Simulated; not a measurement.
## LiCl: accuracy against cost in an optics calculation

Numerical settings are varied one series at a time, to find where the response of LiCl stops changing and what that costs.

Method: DFT, PBE, plane-wave PAW, default files, scalar-relativistic, independent-particle optical response without local fields.

The database entry behind the starting cell differs from later determinations by our own check (0.1 to 0.3 % short, probably kX units), so it need not match the best structure at ambient conditions.

## (1) The structure

The structure is cubic, space group Fm-3m (No. 225). Conventional cell: a = 5.130 Å, b = 5.130 Å, c = 5.130 Å, α = 90.00°, β = 90.00°, γ = 90.00°. Cl has 6 Li at 2.56 Å nearest. Li has 6 Cl at 2.56 Å nearest. Farther neighbours and most contacts between anions are not listed.

## (2) Ground state and bands

The self-consistent density comes first; it also tells whether there is a gap, which decides the occupations and the need for a Drude term.

input.yaml reads:

```yaml
crystal:
  lattice:
    - [0.0, 2.56477, 2.56477]
    - [2.56477, 0.0, 2.56477]
    - [2.56477, 2.56477, 0.0]
  atoms:
    - { symbol: Cl, position: [0.5, 0.5, 0.5] }
    - { symbol: Li, position: [0.0, 0.0, 0.0] }
kpoints:
  mp_grid: { grid: [8, 8, 8] }
  band_path:
    path:
      - [[0.0, 0.0, 0.0], [0.5, 0.0, 0.5], [0.5, 0.25, 0.75], [0.375, 0.375, 0.75], [0.0, 0.0, 0.0], [0.5, 0.5, 0.5], [0.625, 0.25, 0.625], [0.5, 0.25, 0.75], [0.5, 0.5, 0.5], [0.375, 0.375, 0.75]]
      - [[0.625, 0.25, 0.625], [0.5, 0.0, 0.5]]
    npoints: 5
scf:
  occupations: { method: fermi_dirac, width: 0.05 }
  n_extra_bands: 6
hamiltonian:
  xc: pbe
  pseudopotentials: { kind: paw }
output:
  forces: true
  stress: true
  populations: true
  write_bands: true
```

The run is started by

```
> dft run input.yaml --threads 4 --pin off --max-ram 8192MiB --backend cpu --events-out ev --progress --plain --runs-dir out
```

Log:

```text
[...]
Crystal: 2 atoms, lattice volume = 33.742 Å³
Basis set: ecut = 420 eV, 645 PW (Γ), exchange–correlation on 50×50×50 points (8 copies of the dense FFT grid, shifted against one another)
Bands: 11, of which v1, the nominal top of the filled ones, is band 5 counted from 1 (4 counted from 0)
[...]
Space group: Fm-3m (ITA 225), of the structure as read, at distance tolerance 3.2e-5 Å
k-points: 29 of 512
[...]
preconditioner: auto → none  [insulator: Δε(μ)=6.333 eV  Ē_g=15.873 eV  σ=0.050 eV  W_gap=1.00  n_scr=8 (ndim 8)  ℏωp=18.1 eV  f_vac=0.000  D(μ)=0.00/eV (n_scr^D=0)  ε∞_Penn≈2.3]
[...]
SCF 1 converged in 6 iterations: F = -1287.833389 eV  dr2 = 1.95e-8
[...]
SCF converged after 6 iterations
Free energy (F): -1287.833389 eV
[...]
Fermi energy:    4.948825 eV
[...]
```

Run time: 0.72 s. Hardware: 4 threads of Arm Neoverse N1, shared host; peak memory 0.29 GiB; 2.1 s of CPU time.

There is a gap, 6.32 eV on the path, so no carriers' term is needed. The cell is left with a pressure of 0.4 GPa, as it stands unrelaxed at this level.

## (3) Spectrum

The spectrum is a sum over vertical transitions between filled and empty bands at the fixed density, so many empty bands are needed.

input.yaml, the sections that differ from step 2:

```yaml
kpoints:
  mp_grid: { grid: [8, 8, 8] }
scf:
  occupations: { method: fixed }
output:
  optics:
    e_range: [0, 15]
    de: 0.05
    sigma: 0.15
    nscf_kmesh: { grid: [12, 12, 12] }
    bands: { spectra_wanted_up_to: 15 }
# crystal, hamiltonian: as in step 2
```

Log:

```text
[...]
Crystal: 2 atoms, lattice volume = 33.742 Å³
Basis set: ecut = 420 eV, 645 PW (Γ)
Bands: 9, of which v1, the nominal top of the filled ones, is band 5 counted from 1 (4 counted from 0)
[...]
k-points: 29 of 512
[...]
SCF 1 converged in 8 iterations: F = -1287.833437 eV  dr2 = 3.91e-13
[...]
SCF converged after 8 iterations
Free energy (F): -1287.833437 eV
[...]
Fermi energy:    1.704825 eV
[...]
(head of the table of spectra)
# eps_inf(xx yy zz) = 3.246636 3.246636 3.246636
# eps_inf_bands = all
# eps_inf_summed_bands(xx yy zz) = 3.228893 3.228893 3.228893
# eps_inf_completed(xx yy zz) = 3.246636 3.246636 3.246636
# k_sum = mesh_cells
# eps2_relative_error = 0.0005
# eps_inf_relative_error = 0.0040
# f_sum_n_eff(xx yy zz) = 7.038798 7.038798 7.038798 of n_electrons = 10.000000
# f_sum_n_eff_momentum_only(xx yy zz) = 8.949214 8.949214 8.949214
# n_bands = 17
# n_bands_set_by = photon_energy
# valid_up_to_ev = 22.536973
# evaluated_top_ev = 74.050000
# all_electron_strengths = true
# band_completion = completed
# lanczos_steps = 6
# wanted_up_to_ev = 15.000000
# change_inside_cells = 0.0000 (estimated)
```

Wall time 4.8 s (4 threads); peak memory 0.53 GiB; 16 s of CPU time.

The Im ε, any direction has structure finer than the step of the table below, so its rows give means over 0.5 eV, whole bins alone (the curve runs from 0 to 15 eV). Peaks (eV: height): 9.05: 7.51, 9.90: 8.14.

Table of Im ε, any direction by photon energy; means over each step:

photon energy (eV), Im ε, any direction and a bar:
```
      5.5       0.00 
      6.0       0.01 
      6.5       0.32 #
      7.0       1.60 ######
      7.5       4.22 ################
      8.0       4.17 ################
      8.5       4.65 ##################
      9.0       6.69 ##########################
      9.5       4.78 ###################
     10.0       7.72 ##############################
     10.5       6.99 ###########################
     11.0       5.33 #####################
     11.5       4.89 ###################
     12.0       4.16 ################
     12.5       2.61 ##########
     13.0       2.12 ########
     13.5       1.23 #####
     14.0       0.95 ####
     14.5       0.76 ###
```

## (4) K-mesh of the sum at mesh points

A plain sum over mesh points converges slowly, because sharp features of the joint density of states are sampled at few places.

input.yaml, as its differences from that of step 3:

```diff
@@ -20,3 +20,4 @@
     sigma: 0.15
-    nscf_kmesh: { grid: [12, 12, 12] }
+    nscf_kmesh: { grid: [5, 5, 5] }
+    kdotp_interpolation: "off"
     bands: { spectra_wanted_up_to: 15 }
```

The other runs of the series differ from it in this setting alone.

| k-mesh of the sum at mesh points | electronic dielectric constant ε∞, mean over x, y and z (by symmetry where fewer were run) | against the last (%) | curve against the last (%) | time | memory (GiB) |
| --- | --- | --- | --- | --- | --- |
| 5×5×5 | 3.271 | +0.75 | 51.9 | 1.7 s | 0.28 |
| 6×6×6 | 3.253 | +0.19 | 36.9 | 1.8 s | 0.29 |
| 8×8×8 | 3.247 | +0.01 | 25.0 | 1.9 s | 0.29 |
| 11×11×11 | 3.247 | +0.00 | 13.1 | 2.5 s | 0.31 |
| 15×15×15 | 3.247 | +0.00 | 10.4 | 3.8 s | 0.34 |
| 20×20×20 | 3.247 | +0.00 | 0.0 | 6.4 s | 0.42 |

The curve's departure is the area between Im ε of a run and of the last, over the area under the last, as far as both reach. Times are for 4 threads of Arm Neoverse N1, shared host.

The Im ε has structure finer than the step of the table below, so its rows give means over 0.5 eV, whole bins alone (the curve runs from 0 to 15 eV). Peaks (eV: height): 5×5×5 7.15: 8.84, 8.30: 12.4, 8.90: 13.7, 9.45: 3.16, 10.45: 8.98, 11.50: 6.74, 13.35: 3.25; 11×11×11 7.45: 5.25, 8.15: 6.35, 8.85: 8.24, 9.95: 9.21, 10.75: 7.61, 11.25: 5.56, 11.85: 5.37; 20×20×20 7.85: 4.83, 9.00: 7.55, 9.85: 8.28.

The runs together. Im ε against photon energy; means over each step:

```
photon energy (eV)  5×5×5  11×11×11  20×20×20
               5.5      0         0         0
               6.0  0.124    0.0117   0.00509
               6.5  0.408     0.315     0.319
               7.0   4.33      1.48      1.60
               7.5   1.54      4.40      4.17
               8.0   3.57      4.62      4.14
               8.5   5.98      3.69      4.68
               9.0   7.76      7.43      6.73
               9.5   2.10      4.20      4.81
              10.0   5.63      8.25      7.62
              10.5   7.84      6.60      7.13
              11.0   8.29      5.65      5.36
              11.5   5.38      4.54      4.75
              12.0   4.54      4.40      4.22
              12.5   1.48      2.61      2.63
              13.0   1.10      2.16      2.13
              13.5   1.79      1.12      1.21
              14.0  0.629      1.02     0.942
              14.5   1.40     0.721     0.778
```

Even the cheapest run, 5×5×5, lies within 1 % of the last. The curve still moves by 10 % between the last two runs.

## (5) K-mesh with k·p interpolation

Interpolation inside the mesh's cells should converge on much coarser meshes.

input.yaml, as its differences from that of step 4:

```diff
@@ -20,4 +20,3 @@
     sigma: 0.15
-    nscf_kmesh: { grid: [5, 5, 5] }
-    kdotp_interpolation: "off"
+    nscf_kmesh: { grid: [4, 4, 4] }
     bands: { spectra_wanted_up_to: 15 }
```

The other runs of the series differ from it in this setting alone.

| k-mesh with k·p interpolation | electronic dielectric constant ε∞, mean over x, y and z (by symmetry where fewer were run) | against the last (%) | main peak (eV) | curve against the last (%) | time | memory (GiB) |
| --- | --- | --- | --- | --- | --- | --- |
| 4×4×4 | 3.245 | -0.06 | 9.91 | 0.2 | 1.9 s | 0.43 |
| 6×6×6 | 3.246 | -0.02 | 9.92 | 0.1 | 2.4 s | 0.45 |
| 8×8×8 | 3.247 | -0.01 | 9.92 | 0.0 | 3.3 s | 0.46 |
| 12×12×12 | 3.247 | -0.01 | 9.92 | 0.0 | 4.8 s | 0.53 |
| 16×16×16 | 3.247 | +0.00 | 9.92 | 0.0 | 7.2 s | 0.61 |

Times are for 4 threads of Arm Neoverse N1, shared host.

The Im ε has structure finer than the step of the table below, so its rows give means over 0.5 eV, whole bins alone (the curve runs from 0 to 15 eV). Peaks (eV: height): 4×4×4 9.05: 7.49, 9.90: 8.14; 8×8×8 = 16×16×16 9.05: 7.51, 9.90: 8.15.

The runs together. The Im ε by photon energy; means over each step:

```csv
photon energy (eV),4×4×4,8×8×8 = 16×16×16
5.5,0,0
6.0,0.00502,0.00506
6.5,0.320,0.319
7.0,1.60,1.59
7.5,4.21,4.22
8.0,4.16,4.17
8.5,4.65,4.65
9.0,6.68,6.69
9.5,4.78,4.78
10.0,7.71,7.72
10.5,7.00,7.00
11.0,5.32,5.33
11.5,4.89,4.89
12.0,4.16,4.17
12.5,2.62,2.62
13.0,2.12,2.12
13.5,1.22,1.23
14.0,0.948,0.950
14.5,0.760,0.760
```

Even the cheapest run, 4×4×4, lies within 1 % of the last. The whole curve is within 5 % from 4×4×4 on.

## (6) Number of bands

Each empty band adds transitions at higher energy and a little to the static response.

input.yaml, as its differences from that of step 5:

```diff
@@ -20,3 +20,3 @@
     sigma: 0.15
-    nscf_kmesh: { grid: [4, 4, 4] }
-    bands: { spectra_wanted_up_to: 15 }
+    nscf_kmesh: { grid: [12, 12, 12] }
+    bands: { spectra_wanted_up_to: 6 }
```

The other runs of the series differ from it in this setting alone.

```
number of bands  ε∞ from the summed bands alone  against the last (%)   time  memory (GiB)
       10 bands                           3.086                 -4.79  3.9 s          0.45
       13 bands                            3.21                 -0.98  4.2 s          0.49
       17 bands                           3.229                 -0.39  4.8 s          0.53
       27 bands                           3.237                 -0.13  5.7 s          0.57
       44 bands                           3.242                 +0.00  9.3 s          0.64
```

Times are for 4 threads of Arm Neoverse N1, shared host.

The runs together. Im ε, 10 bands = 17 bands = 44 bands against photon energy; read off at these points:

photon energy (eV), Im ε, 10 bands = 17 bands = 44 bands and a bar:
```
      6.0       0.00 
      6.5       0.33 #
      7.0       1.35 #####
      7.5       4.44 ##################
      8.0       4.14 #################
      8.5       4.57 ##################
      9.0       7.46 ##############################
```

From 13 bands on, the result stays within 1 % of the last run, at 44 % of its time. With the program's estimate for the higher bands added, the runs give 3.247 to 3.248, so the estimate removes most of this error.

## (7) Basis size

The basis has to describe filled and empty states alike.

input.yaml, as its differences from that of step 6:

```diff
@@ -15,2 +15,4 @@
   pseudopotentials: { kind: paw }
+basis:
+  ecutwfc: 230.0
 output:
@@ -21,2 +23,2 @@
     nscf_kmesh: { grid: [12, 12, 12] }
-    bands: { spectra_wanted_up_to: 6 }
+    bands: { spectra_wanted_up_to: 15 }
```

The other runs of the series differ from it in this setting alone.

```
basis size  electronic dielectric constant ε∞, mean over x, y and z (by symmetry where fewer were run)  against the last (%)  main peak (eV)  curve against the last (%)   time  memory (GiB)
    230 eV                                                                                       3.234                 -0.39            9.96                         2.6  3.3 s           0.5
    290 eV                                                                                       3.245                 -0.06            9.92                         0.3  3.9 s          0.52
    360 eV                                                                                       3.247                 -0.00            9.92                         0.0  4.4 s          0.53
    420 eV                                                                                       3.247                 -0.00            9.92                         0.0  4.8 s          0.53
    520 eV                                                                                       3.247                 -0.00            9.92                         0.0  5.9 s          0.54
    670 eV                                                                                       3.247                 +0.00            9.92                         0.0  8.1 s          0.57
```

Times are for 4 threads of Arm Neoverse N1, shared host.

Even the cheapest run, 230 eV, lies within 1 % of the last. The whole curve is within 5 % from 230 eV on.

## (8) K-mesh of the static perturbation run

This series holds local fields and the functional's kernel, unlike the sums above. Perturbation theory needs no empty bands, but the field response converges with the mesh more slowly than the energy.

input.yaml, the sections that differ from step 7:

```yaml
kpoints:
  mp_grid: { grid: [4, 4, 4] }
dielectric:
  field_mesh: kpoints
# crystal, scf, hamiltonian: as in step 7
# basis: removed
# output: removed
```

The other runs of the series differ from it in this setting alone.

```
k-mesh of the static perturbation run  electronic dielectric constant ε∞, mean over x, y and z (by symmetry where fewer were run)  against the last (%)    time  memory (GiB)
                                4×4×4                                                                                       2.921                 -1.33  0.93 s           0.3
                                6×6×6                                                                                       2.957                 -0.13   1.6 s          0.32
                                8×8×8                                                                                        2.96                 -0.01   2.2 s          0.33
                             10×10×10                                                                                        2.96                 +0.00   3.6 s          0.37
```

Times are for 4 threads of Arm Neoverse N1, shared host.

From 6×6×6 on, the result stays within 1 % of the last run, at 44 % of its time.

## (9) What came out

```json
{"k-mesh of the sum at mesh points": "5×5×5 (3.271, 1.7 s)", "k-mesh with k·p interpolation": "4×4×4 (3.245, 1.9 s)", "number of bands": "13 bands (3.210, 4.2 s)", "basis size": "230 eV (3.234, 3.3 s)", "k-mesh of the static perturbation run": "6×6×6 (2.957, 1.6 s)"}
```

In words: Settings that hold the static response within 1 %: number of bands (summed bands alone): 13 bands; k-mesh of the static perturbation run: 6×6×6; k-mesh of the sum at mesh points: 5×5×5; basis size: 230 eV; k-mesh with k·p interpolation: 4×4×4. The static response is most sensitive to the number of bands (summed bands alone), where the cheapest run is off by 4.8 %. For the whole curve within 5 %: k-mesh with k·p interpolation: 4×4×4; basis size: 230 eV. Converging each setting alone doesn't prove that they hold together. Convergence concerns the numerics only. In the base spectrum excitons and phonon-assisted transitions are missing, and so are local fields; PBE gaps are as a rule too small, which pulls the onset down and ε∞ up. In the base run ε includes the program's bounded estimate of what the bands above those summed add.

[Logs are printed without paths, hosts, clocks, repeated set-up lines and the standing remarks that a program may print on its own settings, such as how far it seeks lower states.]

[Hosts, paths, dates, database ids (printed as entryN), source tags and the programs' standing remarks are cut or masked in the printed files.]
